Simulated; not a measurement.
# Monolayer T-MnO2: surface electronic structure

Aim: the bands that angle-resolved photoemission would see on monolayer T-MnO2, and the vacuum level.

Program: an electronic-structure code. Level of theory: DFT, LDA+U, plane-wave PAW, default files, scalar-relativistic. Results are calculated unless marked as measured.

## Step 1: The structure

Symmetry: P-3m1, No. 164, trigonal system. Conventional cell: a = 2.857 Å, b = 2.857 Å, c = 4.601 Å, α = 90.00°, β = 90.00°, γ = 120.00°. Nearest to Mn lie 6 O at 1.90 Å. O has 3 Mn at 1.90 Å nearest. Farther neighbours and most contacts between anions are not listed.

Coordinates:

```cif
data_structure
_symmetry_space_group_name_H-M 'P-3m1'
_symmetry_Int_Tables_number 164
_cell_length_a 2.8566
_cell_length_b 2.8566
_cell_length_c 4.6014
_cell_angle_alpha 90.000
_cell_angle_beta 90.000
_cell_angle_gamma 120.000
_cell_volume 32.52
loop_
_atom_site_label
_atom_site_type_symbol
_atom_site_symmetry_multiplicity
_atom_site_Wyckoff_symbol
_atom_site_fract_x
_atom_site_fract_y
_atom_site_fract_z
_atom_site_occupancy
Mn1 Mn 1 b 0.00000 0.00000 0.50000 1
O1 O 2 d 0.33333 0.66667 0.70629 1
```

## Step 2: The crystal that the slab is cut from

The crystal itself, as given and without relaxation, is the reference for what the surface changes.

Input file input.yaml:

```yaml
crystal:
  lattice:
    - [2.8565781804, 0.0, 0.0]
    - [-1.4282890902, 2.4738692722, 0.0]
    - [0.0, 0.0, 4.6013740589]
  atoms:
    - { symbol: Mn, position: [0.0, 0.0, 0.5], spin: 4.0 }
    - { symbol: O, position: [0.3333333333, 0.6666666667, 0.70629257] }
    - { symbol: O, position: [0.6666666667, 0.3333333333, 0.29370743] }
magnetization:
  spin_polarized: true
kpoints:
  mp_grid: { grid: [12, 12, 6] }
scf:
  occupations: { method: fermi_dirac, width: 0.02 }
  n_extra_bands: 12
hamiltonian:
  xc: lda
  pseudopotentials: { kind: paw }
  hubbard: [{ species: Mn, l: d, u_eff: 3.9 }]
output:
  forces: true
  stress: true
  efg: { contact_densities: true }
  dos:
    projected: true
    de: 0.05
    e_range: [-30, 12]
    nscf_kmesh: { grid: [18, 18, 10] }
```

Started as:

```sh
dft run input.yaml --threads 2 --pin off --max-ram 4096MiB --backend cpu --events-out ev --progress --plain --runs-dir out
```

Numbers of over 12 decimals in the logs are rounded to 6 here.

What it wrote:

```text
Mn: projections on atomic orbitals take those of the free atom [Ne] 3s2 3p6 3d5 4s2, of charge +0.00 (hamiltonian.pseudopotentials.projection_atoms); the dataset's partial waves leave at most 9.0e-7 of an orbital's norm unspanned inside its sphere
O: projections on atomic orbitals take those of the free atom [He] 2s2 2p4, of charge +0.00 (hamiltonian.pseudopotentials.projection_atoms); the dataset's partial waves leave at most 1.9e-8 of an orbital's norm unspanned inside its sphere
scf.n_extra_bands = 12 over 14 filled bands (N_el = 27.0): the run solves 26 bands
Engine: dft, aarch64-unknown-linux-gnu
Pseudopotentials: kind: paw
Pseudopotential: Mn, paw, valence charge 15, recommended cutoff 420 eV (normal), Mn.paw
Pseudopotential: O, paw, valence charge 6, recommended cutoff 420 eV (normal), O.paw
Functional definition: SPW92
  exchange = slater_x
  correlation = pw_c
Crystal: 3 atoms, lattice volume = 32.517 Å³
Basis set: ecut = 420 eV, 615 PW (Γ)
Bands: 26, of which v1, the nominal top of the filled ones, is band 14 counted from 1 (13 counted from 0)
Symmetry: 12 space group operations
Space group: P-3m1 (ITA 164), of the structure as read, at distance tolerance 3.2e-5 Å
Magnetic group: BNS 164.85 (UNI 1315), of the structure as read, at distance tolerance 3.2e-5 Å
k-points: 100 of 864
Non-local potential: Mn, projectors of the file, l = 0: 3, l = 1: 2, l = 2: 3, l = 3: 1
Non-local potential: O, projectors of the file, l = 0: 2, l = 1: 2, l = 2: 1
PAW form: soft (Blöchl's): semilocal exchange-correlation on the pseudo side does not see the compensation charge
PAW frozen core: Mn, regenerated for the run's functional, and the local potential with it (the file was generated under x = pbe(κ = 0.804, μ = 0.219515), c = pbe(β = 0.066725))
PAW frozen core: O, regenerated for the run's functional, and the local potential with it (the file was generated under x = pbe(κ = 0.804, μ = 0.219515), c = pbe(β = 0.066725))
PAW one-centre angular grid: Mn, 590 points (default); XC on 64 Gauss nodes
PAW one-centre angular grid: O, 110 points (default); XC on 64 Gauss nodes
Initial density: superposition of atomic densities (chi_scale 0.1, normalization cell, long waves kept (reshape's long-wave potential 0.12 eV rms))
Starting moments: Σ|m| = 4 μB on 1 of 3 sites
Initial wavefunctions: pseudopotential atomic-orbital guess
Functional: x = slater, c = lda
SCF iter   1: F=—  HF=-4950.136064 eV  |F-HF|=—  |Δ(HF+E_count)|=         —  Δρ=1.21e-1 (↑1.02e-1 ↓1.21e-1)  dr2=1.68e1  dr2_m=2.85e-1  M=3.004 μB ∫|m|=3.582 μB  β_m=0.30  ethr=3.10e-3  ⟨swp⟩=5.4  Hψ=22200  notcnv=0  defer=80
preconditioner: auto → none  [insulator: Δε(μ)=0.061 eV  Ē_g=20.512 eV  σ=0.020 eV  W_gap=0.53  n_scr=8 (ndim 8)  ℏωp=28.4 eV  f_vac=0.091  D(μ)=0.33/eV (n_scr^D=0)  ε∞_Penn≈2.9]
SCF iter   2: F=—  HF=-4950.563504 eV  |F-HF|=—  |Δ(HF+E_count)|=   4.27e-1  Δρ=1.47e-1 (↑1.47e-1 ↓8.43e-2)  dr2=1.30e1  dr2_m=8.33e-1  M=3.000 μB ∫|m|=3.489 μB  β_m=0.30  ethr=3.10e-3  ⟨swp⟩=3.2  Hψ=12227  notcnv=0  defer=1154
SCF iter   3: F=—  HF=-4948.634925 eV  |F-HF|=—  |Δ(HF+E_count)|=    1.93e0  Δρ=4.24e-2 (↑4.24e-2 ↓2.69e-2)  dr2=6.09e-1  dr2_m=1.56e-1  M=3.000 μB ∫|m|=3.653 μB  β_m=0.30  ethr=3.10e-3  ⟨swp⟩=3.4  Hψ=11059  notcnv=0  defer=1271
SCF iter   4: F=—  HF=-4948.752077 eV  |F-HF|=—  |Δ(HF+E_count)|=   1.17e-1  Δρ=2.17e-2 (↑2.17e-2 ↓1.98e-2)  dr2=3.07e-1  dr2_m=4.71e-2  M=3.000 μB ∫|m|=3.655 μB  β_m=1.00  ethr=2.26e-3  ⟨swp⟩=3.1  Hψ=8284  notcnv=0  defer=1266
SCF iter   5: F=—  HF=-4948.816227 eV  |F-HF|=—  |Δ(HF+E_count)|=   6.41e-2  Δρ=1.38e-2 (↑1.38e-2 ↓7.70e-3)  dr2=1.41e-1  dr2_m=4.02e-3  M=3.000 μB ∫|m|=3.617 μB  β_m=0.30  ethr=1.14e-3  ⟨swp⟩=2.3  Hψ=7396  notcnv=0  defer=1271
SCF iter   6: F=—  HF=-4948.825047 eV  |F-HF|=—  |Δ(HF+E_count)|=   8.82e-3  Δρ=4.49e-3 (↑4.49e-3 ↓1.17e-3)  dr2=5.17e-3  dr2_m=1.98e-3  M=3.000 μB ∫|m|=3.596 μB  β_m=0.30  ethr=5.21e-4  ⟨swp⟩=2.0  Hψ=6350  notcnv=0  defer=1273
Mixer restart at iter 6: flushing history
spin-set hold released at iteration 6 (site moments contracting): the magnetisation degrees of freedom join the quasi-Newton model from the next iteration; the mixer history was flushed
SCF iter   7: F=—  HF=-4948.839017 eV  |F-HF|=—  |Δ(HF+E_count)|=   1.40e-2  Δρ=3.68e-3 (↑2.03e-3 ↓3.68e-3)  dr2=1.41e-3  dr2_m=2.19e-3  M=3.000 μB ∫|m|=3.570 μB  β_m=0.54  ethr=1.91e-5  ⟨swp⟩=2.8  Hψ=7063  notcnv=0  defer=1273
SCF iter   8: F=—  HF=-4948.861890 eV  |F-HF|=—  |Δ(HF+E_count)|=   2.29e-2  Δρ=1.09e-2 (↑1.09e-2 ↓2.31e-3)  dr2=5.10e-2  dr2_m=6.21e-3  M=3.000 μB ∫|m|=3.513 μB  β_m=0.17  ethr=5.21e-6  ⟨swp⟩=2.8  Hψ=8290  notcnv=0  defer=1273  recentre
SCF iter   9: F=—  HF=-4948.851620 eV  |F-HF|=—  |Δ(HF+E_count)|=   1.03e-2  Δρ=2.97e-3 (↑2.79e-3 ↓2.97e-3)  dr2=7.57e-5  dr2_m=2.42e-3  M=3.000 μB ∫|m|=3.528 μB  β_m=0.40  ethr=5.21e-6  ⟨swp⟩=2.6  Hψ=8475  notcnv=0  defer=1272
SCF iter  10: F=—  HF=-4948.863633 eV  |F-HF|=—  |Δ(HF+E_count)|=   1.20e-2  Δρ=1.48e-3 (↑8.74e-4 ↓1.48e-3)  dr2=1.48e-4  dr2_m=3.99e-4  M=3.000 μB ∫|m|=3.440 μB  β_m=0.47  ethr=2.80e-7  ⟨swp⟩=2.3  Hψ=8796  notcnv=0  defer=1272
SCF iter  11: F=—  HF=-4948.864503 eV  |F-HF|=—  |Δ(HF+E_count)|=   8.70e-4  Δρ=2.05e-4 (↑2.05e-4 ↓2.00e-4)  dr2=4.69e-6  dr2_m=1.05e-5  M=3.000 μB ∫|m|=3.404 μB  β_m=0.60  ethr=2.80e-7  ⟨swp⟩=2.1  Hψ=8277  notcnv=0  defer=1272
SCF iter  12: F=—  HF=-4948.864507 eV  |F-HF|=—  |Δ(HF+E_count)|=   3.73e-6  Δρ=1.04e-4 (↑6.69e-5 ↓1.04e-4)  dr2=4.54e-7  dr2_m=2.11e-6  M=3.000 μB ∫|m|=3.404 μB  β_m=0.75  ethr=1.74e-8  ⟨swp⟩=2.1  Hψ=5305  notcnv=0  defer=1272
iter 13 met the thresholds in force, and the SCF goes on: an eigenvalue changes by 0.55 meV, over its tolerance of 0.50 meV (output.eigenvalues, Limitations)
SCF iter  13: F=-4948.864508 eV  HF=-4948.864508 eV  |F-HF|=3.94e-8  |Δ(HF+E_count)|=   1.21e-6  Δρ=1.05e-5 (↑1.05e-5 ↓5.98e-6)  dr2=5.15e-8  dr2_m=6.46e-9  M=3.000 μB ∫|m|=3.403 μB  β_m=0.74  ethr=3.70e-10  ⟨swp⟩=10.6  Hψ=28796  notcnv=0
SCF iter  14: F=-4948.864508 eV  HF=-4948.864508 eV  |F-HF|=3.26e-9  |Δ(HF+E_count)|=   8.02e-9  Δρ=2.48e-6 (↑2.48e-6 ↓1.68e-6)  dr2=4.47e-9  dr2_m=5.05e-10  M=3.000 μB ∫|m|=3.403 μB  ethr=1.91e-10  ⟨swp⟩=2.0  Hψ=13622  notcnv=0
SCF 1 converged in 14 iterations: F = -4948.864508 eV  dr2 = 4.47e-9
  greatest PAW one-centre occupation: 1.001 electrons in one spin orbital (limit 2), on the Mn atom at site 0 (counted from 0), in its partial waves of l = 1
NSCF: frozen V_eff on 330 k-points
SCF converged after 14 iterations
an eigenvalue changed by more than its tolerance at an iteration that met the thresholds in force, so the SCF went on 1 time: the last check found none over its tolerance
Magnetization: 3.0000 μB (15.0000 up, 12.0000 down)
Absolute magnetization: 3.4048 μB (∫|ρ↑−ρ↓|, with the PAW one-centre terms)
Spin contamination: 0.1146 ħ² per cell (⟨S²⟩ above its minimum at these occupations)
Per-site moments (μB) at R_I (Å): [(2.739686, 0.784949), (-0.084678, 0.784949), (-0.084678, 0.784949)]
Free energy (F): -4948.864508 eV
Harris-Foulkes:  -4948.864508 eV  (|F-HF|=3.26e-9)
Internal energy: -4948.864508 eV  (E = F + TS)
E sigma→0 (E₀):  -4948.864508 eV
Fermi energy:    7.914136 eV
--- Per-component energies (eV) ---
  E_band       = -374.086543
  E_kinetic    = 646.489557
  E_local      = -3560.109439  (includes V_loc(G=0)·N_el)
  E_nonlocal   = 341.530342
  E_hartree    = 1447.327837
  E_xc         = -256.982751
  E_vxc        = -330.564374  (∫ρ·V_xc dr)
  E_hubbard    = 2.428504  (on-site DFT+U / exact-exchange correction)
  E_vhub       = -4.994570  (the Hubbard potential's part of the band-sum identity)
  E_paw        = -1530.641185  (= ΣΔE_a)
  E_vpaw       = -361.102446  (= ΣTr[D̂ρ^β])
  E_aug_tail   = 0.004880  (compensation charges beyond the density's cutoff)
  E_ewald      = -2039.490050
  E_core_change = 0.577796  (= ΣΔE_core)
  E_smearing   = -0.000000  (= −TS)
  E_closure    = -0.000000  (closes the sum)
  Σ components = -4948.864508   (vs F -4948.864508, Δ=0.00e0)
--- Forces (eV/Å), atoms counted from 1 ---
  atom   1  Mn    -0.00000000     0.00000000     0.00000000
  atom   2  O      0.00000000    -0.00000000    -0.30258481
  atom   3  O      0.00000000     0.00000000     0.30258481
  max |Σ_I F_I| component: 5.55e-17 eV/Å
--- Stress (GPa, compression-positive) ---
       -3.228372       0.000000       0.000000
        0.000000      -3.228372       0.000000
        0.000000      -0.000000      -3.932679
  P = ⅓ Tr σ = -3.4631 GPa (-34.631 kbar)
--- PAW observables at the nuclei: V_zz in 10²¹ V/m², potentials from the cell's mean, atoms counted from 1 ---
  atom   1  Mn V_zz =    +1.692119   η = 0.0000   by run symmetry: allowed
            electrostatic potential = -3025.448304 V   contact ρ = 87286.920254 e/Å³   contact ρ_s (e/Å³): all electrons -0.753931, valence +6.330644
  atom   2  O  V_zz =    -3.033646   η = 0.0000   by run symmetry: allowed
            electrostatic potential = -622.075999 V   contact ρ = 2126.945251 e/Å³   contact ρ_s (e/Å³): all electrons +0.288651, valence +0.109422
  atom   3  O  V_zz =    -3.033646   η = 0.0000   by run symmetry: allowed
            electrostatic potential = -622.075999 V   contact ρ = 2126.945251 e/Å³   contact ρ_s (e/Å³): all electrons +0.288651, valence +0.109422
--- Band table (eV; the first three rows and the last of 200) ---
  k-point 0 ↑: bands = [... 10 lower, 3.3918, 6.2818, 6.3286, 6.3286, 6.6294, 10.2069, 10.2069, 14.5519, ... 8 higher]
  k-point 1 ↑: bands = [... 10 lower, 3.3901, 5.9736, 6.3168, 6.3168, 6.7216, 10.2202, 10.2202, 14.9010, ... 8 higher]
  k-point 2 ↑: bands = [... 10 lower, 3.3868, 5.4735, 6.2944, 6.2944, 6.7833, 10.2472, 10.2472, 15.7684, ... 8 higher]
  k-point 99 ↓: bands = [... 10 lower, 5.0428, 5.0428, 9.9805, 10.4906, 10.4906, 11.7746, 11.7746, 20.0167, ... 8 higher]
Occupation matrices written to <dir>
```

Elapsed: 18 s, on 2 threads of Arm Neoverse V2, shared host; peak memory 0.55 GiB; 34 s of CPU time.

The column dr2 measures how far the density is from self-consistency, as an energy; F and HF (Harris–Foulkes) agree once it is small.

This step gave:

* free energy: -4948.8645 eV
* Fermi energy: 7.914 eV
* magnetization: 3.000 μB
* absolute magnetization: 3.405 μB
* site moments: 2.740, -0.08468, -0.08468 μB
* symmetry operations: 12
* pressure: -3.463 GPa
* gap on the k-mesh: 1.829 eV
* zero of energy: valence-band maximum
* share of occupied states in no projected shell: 0.006 of the occupied states in the window

Simulated valence spectra by photon energy, shown to 13 eV, since a deeper line would dwarf them at some energies; the 100 % can be that line's tail at the edge; this run's widths, added to any smearing of the DOS itself: Gaussian 0.35 eV, Lorentzian 0.1 eV plus 0.03 an eV of depth. Table of intensity by binding energy, zero at the valence-band maximum; values in % of the maximum within 13 eV:

```
binding energy (eV)  150 eV  600 eV  1486.7 eV  5950 eV
               -1.0    1.08    1.03       1.18     1.62
               -0.5    2.00    1.79       1.92     2.34
                0.0    15.6    12.6       12.2     11.4
                0.5    42.7    33.2       31.5     26.7
                1.0    60.9    50.1       49.2     46.9
                1.5    56.0    48.5       50.3     57.0
                2.0    62.1    57.0       60.7     76.3
                2.5    65.1    59.9       61.4     70.8
                3.0    40.5    39.2       39.3     41.4
                3.5    72.2    71.7       73.6     78.9
                4.0    99.4    99.6       99.6     99.7
                4.5    93.3    92.4       90.5     89.7
                5.0    61.3    60.9       59.0     57.4
                5.5    48.9    50.3       48.5     44.5
                6.0    37.1    38.9       36.9     28.9
                6.5    37.1    39.1       36.9     28.1
                7.0    21.4    22.6       22.0     20.2
                7.5    6.30    6.82       7.10     8.09
                8.0    2.23    2.58       3.11     4.67
                8.5    1.40    1.75       2.40     4.29
                9.0    1.04    1.42       2.19     4.40
                9.5   0.856    1.28       2.17     4.73
               10.0   0.752    1.24       2.26     5.23
               10.5   0.698    1.26       2.46     5.93
               11.0   0.681    1.34       2.76     6.85
               11.5   0.695    1.49       3.18     8.07
               12.0   0.743    1.70       3.76     9.70
               12.5   0.831    2.02       4.58     12.0
```

The spectra weight each projected shell by its atomic cross section (Dirac–Hartree–Slater) and angular factor, for linear light with the analyser at 10° from the polarisation. Broadening, on top of any smearing of the DOS itself: a Gaussian of 0.35 eV and a Lorentzian of 0.1 eV plus 0.03 times the binding energy (full widths), Fermi edge at 300 K. Curves are cut 10 eV under the photon energy, above any shell that the free atom's threshold puts out of reach, or at the lower edge of the window: 20.2 eV at 150 eV, 20.2 eV at 600 eV, 20.2 eV at 1486.7 eV and 20.2 eV at 5950 eV. Dipole terms alone, which is rough above 3 keV; no background, satellites or final-state effects.

How the area divides among the shells (%):

```
shell  150 eV  600 eV  1486.7 eV  5950 eV
Mn 4s     0.2     1.0        2.6      7.9
Mn 3d    46.8    37.2       19.2      3.5
 O 2s    21.6    48.5       71.5     87.0
 O 2p    31.3    13.1        6.5      1.5
```

Cross sections used, in Mb an electron:

```
shell  150 eV  600 eV  1486.7 eV  5950 eV
Mn 4s   0.014  0.0016     3.0e-4   1.5e-5
Mn 3d    0.32  0.0067     2.8e-4   1.1e-6
 O 2s    0.15  0.0091     9.4e-4   1.8e-5
 O 2p   0.098  0.0014     6.3e-5   3.1e-7
```

At this lattice the functional leaves a pressure of -3.5 GPa, which narrows the bands against the functional's own equilibrium.

(Continued in part 2 of 4.)

[Logs are printed without paths, hosts, clocks, repeated set-up lines and the standing remarks that a program may print on its own settings, such as how far it seeks lower states.]

[Hosts, paths, dates, database ids (printed as entryN), source tags and the programs' standing remarks are cut or masked in the printed files.]

[Maps of the electrostatic potential energy from the program leave out the sawtooth potential of an applied field or a dipole correction, so their vacuum need not be flat; work functions include it.]
